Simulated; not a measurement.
**One crystal, many levels of theory: SiS2 (layers cut from the bulk crystal)**

Aim: the gap of SiS2 (layers cut from the bulk crystal) at several levels of theory on one structure, with the time that each takes.

Program: an electronic-structure code. Level of theory: density functionals, hybrids and G0W0, plane waves, PAW. Results are calculated unless marked as measured.

## Step 1: The starting structure

The cell holds 12 atoms: 8 S and 4 Si. Cell: a = 7.535 Å, b = 5.792 Å, c = 29.600 Å, α = 90.0°, β = 90.0°, γ = 90.0°. It derives from SiS2. Vacuum lies along c.

The structure was relaxed with PBEsol-D3(BJ). The runs that relaxed it are not among those shown. The Coulomb interaction is cut off across the vacuum.

The logs state that the PAW files were generated under PBE.

## Step 2: PBEsol on the 2×4×1 mesh

Levels along a band path and on the mesh show where this functional puts the band edges.

This step: DFT, PBEsol, plane waves, PAW; PAW set soft_1.

Input file input.yaml:

```yaml
crystal:
  lattice:
    - [7.535105924, 0.0, 0.0]
    - [0.0, 5.7924279103, 0.0]
    - [0.0, 0.0, 29.6]
  atoms:
    - { symbol: S, position: [0.6343013665, 0.0065079248, 0.4462796745] }
    - { symbol: S, position: [0.8656986335, 0.5065079248, 0.4462796745] }
    - { symbol: S, position: [0.1152475118, 0.9884982875, 0.4544088449] }
    - { symbol: S, position: [0.3847524882, 0.4884982875, 0.4544088449] }
    - { symbol: Si, position: [0.864458159, 0.8471403205, 0.4739566367] }
    - { symbol: Si, position: [0.635541841, 0.3471403205, 0.4739566367] }
    - { symbol: Si, position: [0.364458159, 0.5241198995, 0.5260433633] }
    - { symbol: Si, position: [0.135541841, 0.0241198995, 0.5260433633] }
    - { symbol: S, position: [0.8847524882, 0.8827619325, 0.5455911551] }
    - { symbol: S, position: [0.6152475118, 0.3827619325, 0.5455911551] }
    - { symbol: S, position: [0.1343013665, 0.3647522952, 0.5537203255] }
    - { symbol: S, position: [0.3656986335, 0.8647522952, 0.5537203255] }
  periodic: [true, true, false]
kpoints:
  mp_grid: { grid: [2, 4, 1] }
  band_path:
    path: [[0, 0, 0], [0.5, 0, 0], [0.5, 0.5, 0], [0, 0.5, 0], [0, 0, 0]]
    npoints: 10
hamiltonian:
  xc: pbesol
  pseudopotentials: { kind: paw, paw: { folder: soft_1 }, xc_functional: pbe }
scf:
  occupations: { method: fermi_dirac, width: 0.02 }
  n_extra_bands: 8
output:
  eigenvalues: true
  forces: true
  stress: true
  write_density: true
  write_potential: true
  elf: true
  volumetric_format: npy
```

Launch:

```console
> dft run input.yaml --threads 4 --pin off --max-ram 17510MiB --backend cpu --events-out ev --progress --plain --runs-dir out
```

Numbers of over 12 decimals in the logs are rounded to 6 here.

The log of the run:

```text
scf.n_extra_bands = 8 over 32 filled bands (N_el = 64.0): the run solves 40 bands
Engine: dft, x86_64-unknown-linux-gnu
Pseudopotentials: kind: paw
Pseudopotential: S, paw, valence charge 6, recommended cutoff 420 eV (normal), soft_1/S.paw
Pseudopotential: Si, paw, valence charge 4, recommended cutoff 420 eV (normal), soft_1/Si.paw
Functional definition: PBEsol
  exchange = pbesol_x
  correlation = pbesol_c
Crystal: 12 atoms, lattice volume = 1291.938 Å³
Basis set: ecut = 420 eV, 25253 PW (Γ), exchange–correlation on 108×80×400 points (8 copies of the dense FFT grid, shifted against one another)
Bands: 40, of which v1, the nominal top of the filled ones, is band 32 counted from 1 (31 counted from 0)
Symmetry: 4 space group operations
Space group: P21/c (ITA 14), of the structure as read, at distance tolerance 1.1e-4 Å
k-points: 6 of 8
Non-local potential: S, projectors of the file, l = 0: 2, l = 1: 2, l = 2: 1
Non-local potential: Si, projectors of the file, l = 0: 2, l = 1: 2, l = 2: 1
PAW form: soft (Blöchl's): semilocal exchange-correlation on the pseudo side does not see the compensation charge
PAW frozen core: S, regenerated for the run's functional, and the local potential with it (the file was generated under x = pbe(κ = 0.804, μ = 0.219515), c = pbe(β = 0.066725))
PAW frozen core: Si, regenerated for the run's functional, and the local potential with it (the file was generated under x = pbe(κ = 0.804, μ = 0.219515), c = pbe(β = 0.066725))
PAW one-centre angular grid: S, 110 points (default); XC on 64 Gauss nodes
PAW one-centre angular grid: Si, 110 points (default); XC on 64 Gauss nodes
Initial density: superposition of atomic densities (neutral atoms: chi_scale 0, normalization atom)
Initial wavefunctions: pseudopotential atomic-orbital guess
Functional: x = pbesol(κ = 0.804, μ = 0.123457), c = pbesol(β = 0.046)
SCF iter   1: F=—  HF=-9574.836561 eV  |F-HF|=—  |Δ(HF+E_count)|=         —  Δρ=2.01e-2  dr2=5.61e0  ethr=3.10e-3  ⟨swp⟩=17.8  Hψ=2213  notcnv=0
preconditioner: auto → Resta (q_TF=auto, 1.653 Å⁻¹)  ε∞=1.7  [insulator: Δε(μ)=3.649 eV  Ē_g=9.935 eV  σ=0.020 eV  W_gap=1.00  n_scr=98 (ndim 8)  ℏωp=8.3 eV  f_vac=0.750  D(μ)=0.00/eV (n_scr^D=0)  ε∞_Penn≈1.7  vacuum switching on, ρ_ref=7.2e-3 e/Å³]
SCF iter   2: F=—  HF=-9573.113428 eV  |F-HF|=—  |Δ(HF+E_count)|=    1.72e0  Δρ=8.47e-3  dr2=6.10e-1  ethr=3.10e-3  ⟨swp⟩=3.5  Hψ=532  notcnv=0  defer=18
SCF iter   3: F=—  HF=-9572.985998 eV  |F-HF|=—  |Δ(HF+E_count)|=   1.27e-1  Δρ=2.27e-3  dr2=5.54e-2  ethr=9.53e-4  ⟨swp⟩=3.3  Hψ=503  notcnv=0  defer=18
SCF iter   4: F=—  HF=-9572.982621 eV  |F-HF|=—  |Δ(HF+E_count)|=   3.38e-3  Δρ=5.63e-4  dr2=1.11e-2  ethr=8.65e-5  ⟨swp⟩=5.0  Hψ=644  notcnv=0  defer=18
SCF iter   5: F=—  HF=-9572.980282 eV  |F-HF|=—  |Δ(HF+E_count)|=   2.34e-3  Δρ=1.32e-4  dr2=2.02e-4  ethr=1.73e-5  ⟨swp⟩=3.0  Hψ=414  notcnv=0  defer=18
SCF iter   6: F=—  HF=-9572.980393 eV  |F-HF|=—  |Δ(HF+E_count)|=   1.11e-4  Δρ=4.53e-5  dr2=2.36e-5  ethr=3.15e-7  ⟨swp⟩=3.5  Hψ=613  notcnv=0  defer=18
SCF iter   7: F=—  HF=-9572.980409 eV  |F-HF|=—  |Δ(HF+E_count)|=   1.55e-5  Δρ=8.78e-6  dr2=1.27e-6  ethr=3.69e-8  ⟨swp⟩=2.5  Hψ=511  notcnv=0  defer=18
SCF iter   8: F=—  HF=-9572.980409 eV  |F-HF|=—  |Δ(HF+E_count)|=   5.02e-7  Δρ=3.51e-6  dr2=3.17e-7  ethr=1.56e-10  ⟨swp⟩=35.2  Hψ=3512  notcnv=0
SCF iter   9: F=-9572.980409 eV  HF=-9572.980409 eV  |F-HF|=4.64e-9  |Δ(HF+E_count)|=   4.30e-8  Δρ=8.82e-7  dr2=9.25e-9  ethr=1.56e-10  ⟨swp⟩=14.0  Hψ=2372  notcnv=0
SCF 1 converged in 9 iterations: F = -9572.980409 eV  dr2 = 9.25e-9
[...]
NSCF: frozen V_eff on 41 k-points
SCF converged after 9 iterations
Free energy (F): -9572.980409 eV
Harris-Foulkes:  -9572.980409 eV  (|F-HF|=4.64e-9)
Internal energy: -9572.980409 eV  (E = F + TS)
E sigma→0 (E₀):  -9572.980409 eV
Fermi energy:    -4.858215 eV
--- Per-component energies (eV) ---
  E_band       = -747.751955
  E_kinetic    = 1017.209053
  E_local      = -50108.953106  (includes V_loc(G=0)·N_el)
  E_nonlocal   = 366.054645
  E_hartree    = 24457.701939
  E_xc         = -928.818258
  E_vxc        = -852.942007  (∫ρ·V_xc dr)
  E_paw        = -6729.410259  (= ΣΔE_a)
  E_vpaw       = -84.522180  (= ΣTr[D̂ρ^β])
  E_aug_tail   = 0.000135  (compensation charges beyond the density's cutoff)
  E_ewald      = 22352.613604
  E_core_change = 0.621838  (= ΣΔE_core)
  E_smearing   = -0.000000  (= −TS)
  E_closure    = 0.000000  (closes the sum)
  Σ components = -9572.980409   (vs F -9572.980409, Δ=0.00e0)
--- Forces (eV/Å), atoms counted from 1 ---
  atom   1  S      0.00238386    -0.00036070    -0.03572752
  atom   2  S     -0.00238386    -0.00036070    -0.03572752
  atom   3  S     -0.00037987     0.00111990    -0.03126713
  atom   4  S      0.00037987     0.00111990    -0.03126713
  atom   5  Si    -0.00092063     0.00229083    -0.01991251
  atom   6  Si     0.00092063     0.00229083    -0.01991251
  atom   7  Si    -0.00092063    -0.00229083     0.01991251
  atom   8  Si     0.00092063    -0.00229083     0.01991251
  atom   9  S      0.00037987    -0.00111990     0.03126713
  atom  10  S     -0.00037987    -0.00111990     0.03126713
  atom  11  S      0.00238386     0.00036070     0.03572752
  atom  12  S     -0.00238386     0.00036070     0.03572752
  max |Σ_I F_I| component: 2.78e-17 eV/Å
--- 2D stress c σ (N/m, compression-positive) ---
        0.655723       0.000000       0.000000
        0.000000       0.666261       0.000000
        0.000000       0.000000       0.000000
  P = ½ c Tr σ = 0.6610 N/m
--- Band table (eV; the first three rows and the last of 6) ---
  k-point 0: bands = [... 28 lower, -6.7693, -6.7620, -6.6489, -6.4984, -3.1043, -2.8666, -2.3687, -2.1754, ... 4 higher]
  k-point 1: bands = [... 28 lower, -7.0422, -6.8686, -6.7642, -6.7378, -3.0131, -2.8023, -2.7350, -2.1305, ... 4 higher]
  k-point 2: bands = [... 28 lower, -6.7275, -6.7275, -6.6327, -6.6327, -3.2583, -3.2583, -2.6257, -2.6257, ... 4 higher]
  k-point 5: bands = [... 28 lower, -6.8503, -6.8503, -6.4904, -6.4904, -2.4493, -2.4493, -2.3256, -2.3256, ... 4 higher]
  ° read free of the cell's end (the report's vacuum.weakly_bound_levels)
```

Elapsed: 22 s, on 4 threads of Intel Xeon 6975P-C (Granite Rapids), shared host; peak memory 2.1 GiB.

Reading the cycles: dr2 is the Hartree energy of the density residual (eV), the measure of convergence; HF is the Harris–Foulkes estimate of the energy, which meets the free energy F at convergence.

Numbers from this step:

| Property | Result |
| --- | --- |
| filled bands | 32 |
| gap | 3.161 eV |
| valence top at | k = (0.500, 0.350, 0.000) |
| conduction bottom at | k = (0.000, 0.450, 0.000) |
| least direct gap | 3.363 eV |
| cell height | 29.60 Å |
| thickness between outer atoms | 3.180 Å |
| ionisation potential (top face) | 6.429 eV |
| electron affinity (top face) | 3.268 eV |

Over mesh and path the gap is 3.161 eV, from k = (0.500, 0.350, 0.000) to k = (0.000, 0.450, 0.000). The least direct gap found is 3.363 eV, at k = (0.000, 0.450, 0.000). On the 2×4×1 mesh alone the same run gives 3.220 eV, so that mesh misses an edge of PBEsol: 3.220 − 3.161 = +0.059 eV.

## Step 3: PBEsol+SOC on the 2×4×1 mesh

This run has two-component orbitals with spin-orbit coupling.

This step: DFT, PBEsol with spin-orbit coupling, plane waves, PAW; PAW set soft_1.

Changes to input.yaml since step 2:

```diff
@@ -22,10 +22,19 @@
   band_path:
-    path: [[0, 0, 0], [0.5, 0, 0], [0.5, 0.5, 0], [0, 0.5, 0], [0, 0, 0]]
-    npoints: 10
+    path:
+      - [0.0, 0.0, 0.0]
+      - [0.5, 0.0, 0.0]
+      - [0.5, 0.5, 0.0]
+      - [0.0, 0.5, 0.0]
+      - [0.5, 0.35, 0.0]
+      - [0.0, 0.45, 0.0]
+    npoints: 1
 hamiltonian:
   xc: pbesol
-  pseudopotentials: { kind: paw, paw: { folder: soft_1 }, xc_functional: pbe }
+  pseudopotentials: { kind: paw_fr, paw: { folder: soft_1 }, xc_functional: pbe }
 scf:
-  occupations: { method: fermi_dirac, width: 0.02 }
-  n_extra_bands: 8
+  occupations: { method: fixed }
+  n_extra_bands: 16
+magnetization:
+  noncollinear: true
+  spin_orbit: true
 output:
@@ -34,5 +43 @@
   stress: true
-  write_density: true
-  write_potential: true
-  elf: true
-  volumetric_format: npy
```

The log of the run:

```text
[...]
non-collinear run that drives no moment, with spin-orbit: no starting moment large enough to seed its density (crystal.atoms[].spin), no starting occupations that ask for one, no magnetisation constraint and no magnetic field, so the semilocal B_xc is pinned to zero
Crystal: 12 atoms, lattice volume = 1291.938 Å³
Basis set: ecut = 420 eV, 25253 PW (Γ), exchange–correlation on 108×80×400 points (8 copies of the dense FFT grid, shifted against one another)
Bands: 80, of which v1, the nominal top of the filled ones, is band 64 counted from 1 (63 counted from 0)
Symmetry: 4 space group operations + 4 with time reversal
[...]
k-points: 6 of 8
Projection manifold: j_resolved (fully-relativistic pseudo-atomic orbitals)
[...]
atom  10  S     -0.00030474    -0.00114888     0.03141719
  atom  11  S      0.00224919     0.00041988     0.03584910
  atom  12  S     -0.00224919     0.00041988     0.03584910
  max |Σ_I F_I| component: 2.78e-17 eV/Å
--- 2D stress c σ (N/m, compression-positive) ---
        0.656280       0.000000       0.000000
        0.000000       0.666793       0.000000
        0.000000       0.000000       0.000000
  P = ½ c Tr σ = 0.6615 N/m
--- Band table (eV; the first three rows and the last of 6) ---
  k-point 0: bands = [... 60 lower, -6.6434, -6.6434, -6.4975, -6.4975, -3.1043, -3.1043, -2.8668, -2.8668, ... 12 higher]
  k-point 1: bands = [... 60 lower, -6.7653, -6.7653, -6.7359, -6.7359, -3.0132, -3.0132, -2.8026, -2.8026, ... 12 higher]
  k-point 2: bands = [... 60 lower, -6.6319, -6.6319, -6.6319, -6.6319, -3.2583, -3.2583, -3.2583, -3.2583, ... 12 higher]
  k-point 5: bands = [... 60 lower, -6.4925, -6.4925, -6.4879, -6.4879, -2.4532, -2.4532, -2.4459, -2.4459, ... 12 higher]
  ° read free of the cell's end (the report's vacuum.weakly_bound_levels)
[key lines of the parts left out:]
SCF converged after 9 iterations
Magnetization: |M| = 0.0000 μB,  M = (+0.0000, +0.0000, +0.0000) μB
Free energy (F): -9573.033447 eV
Fermi energy:    -6.474711 eV
```

Wall time 65 s (4 threads); peak memory 5.5 GiB.

Numbers from this step:

```
gap                             : 3.160 eV
valence top at                  : k = (0.500, 0.350, 0.000)
conduction bottom at            : k = (0.000, 0.450, 0.000)
least direct gap                : 3.362 eV
cell height                     : 29.60 Å
thickness between outer atoms   : 3.180 Å
ionisation potential (top face) : 6.427 eV
electron affinity (top face)    : 3.268 eV
```

Over mesh and listed points the gap is 3.160 eV, from k = (0.500, 0.350, 0.000) to k = (0.000, 0.450, 0.000). The least direct gap found is 3.362 eV, at k = (0.000, 0.450, 0.000). On the 2×4×1 mesh alone the same run gives 3.216 eV, so that mesh misses an edge of PBEsol+SOC: 3.216 − 3.160 = +0.056 eV. PBEsol+SOC against PBEsol: 3.160 − 3.161 = −0.001 eV, with the same mesh, set of files (read in its fully relativistic form for the spin-orbit run) and cutoff, and both edges at the same k points. The spin-orbit run sees mesh and listed points alone, so its gap is an upper bound: the coupling can move an edge off these points, and the change over the zone, its sign included where it is small, is not known.

## Step 4: HSE06 on the 2×2×1 mesh

HSE06 mixes in a quarter of exact exchange at short range.

This step: DFT, HSE06, plane waves, PAW; PAW set soft_1.

Changes to input.yaml since step 3:

```diff
@@ -20,3 +20,3 @@
 kpoints:
-  mp_grid: { grid: [2, 4, 1] }
+  mp_grid: { grid: [2, 2, 1] }
   band_path:
@@ -31,13 +31,12 @@
 hamiltonian:
-  xc: pbesol
-  pseudopotentials: { kind: paw_fr, paw: { folder: soft_1 }, xc_functional: pbe }
+  xc: hse06
+  pseudopotentials: { kind: paw, paw: { folder: soft_1 } }
 scf:
   occupations: { method: fixed }
-  n_extra_bands: 16
-magnetization:
-  noncollinear: true
-  spin_orbit: true
+  n_extra_bands: 8
 output:
   eigenvalues: true
-  forces: true
-  stress: true
+  write_density: true
+  write_potential: true
+  elf: true
+  volumetric_format: npy
```

The log of the run:

```text
[...]
davidson cushion auto → on  (no smearing: the cushion is to keep the highest requested band from converging to the state above it; pin scf.eigensolver.cushion to override)
Crystal: 12 atoms, lattice volume = 1291.938 Å³
Basis set: ecut = 420 eV, 25253 PW (Γ)
Bands: 40, of which v1, the nominal top of the filled ones, is band 32 counted from 1 (31 counted from 0)
Symmetry: 4 space group operations
[...]
k-points: 4
[...]
--- Band table (eV) ---
  k-point 0: bands = [... 28 lower, -7.5079, -7.4895, -7.3375, -7.2277, -2.6622, -2.3858, -1.8068, -1.6424, ... 4 higher]
  k-point 1: bands = [... 28 lower, -7.4720, -7.4720, -7.3621, -7.3621, -2.7959, -2.7959, -2.1248, -2.1248, ... 4 higher]
  k-point 2: bands = [... 28 lower, -7.7998, -7.7998, -7.5286, -7.5286, -2.0858, -2.0858, -1.5004, -1.5004, ... 4 higher]
  k-point 3: bands = [... 28 lower, -7.5829, -7.5829, -7.2197, -7.2197, -1.9537, -1.9537, -1.8023, -1.8023, ... 4 higher]
  the weakly bound empty levels are not read free of the cell's end (exact_exchange)
[key lines of the parts left out:]
Free energy (F): -9774.009245 eV
Fermi energy:    -7.219695 eV
```

Run time: 6.4 min. Hardware: 4 threads; peak memory 2.9 GiB.

Numbers from this step:

* gap: 4.350 eV
* valence top at: k = (0.500, 0.350, 0.000)
* conduction bottom at: k = (0.000, 0.450, 0.000)
* least direct gap: 4.560 eV
* ionisation potential (top face): 7.152 eV
* electron affinity (top face): 2.802 eV
* exact-exchange fraction: 0.25

Over mesh and listed points the gap is 4.350 eV, from k = (0.500, 0.350, 0.000) to k = (0.000, 0.450, 0.000). The least direct gap found is 4.560 eV, at k = (0.000, 0.450, 0.000). On the 2×2×1 mesh alone the same run gives 4.424 eV, so that mesh misses an edge of HSE06: 4.424 − 4.350 = +0.074 eV. HSE06 against PBEsol: 4.350 − 3.161 = +1.189 eV. The runs also differ in mesh (2×4×1 and 2×2×1), so how much of this comes from the functional alone is not known. The program's warnings for this run: xc potential rough in thin density.

[end of part 1 of 2]

[Paths, hosts, dates, memory and timing lines, banners, echoed tables and standing remarks are left out of the program output.]

[Logs are printed without paths, hosts, clocks, repeated set-up lines and the standing remarks that a program may print on its own settings, such as how far it seeks lower states.]

[Runs of the session that timed out or met a known fault of the program may be left out.]

[Cells called generated may have been cut or substituted from an entry of the Crystallography Open Database or the Materials Project.]

[Hosts, paths, dates, database ids (printed as entryN), source tags and the programs' standing remarks are cut or masked in the printed files.]
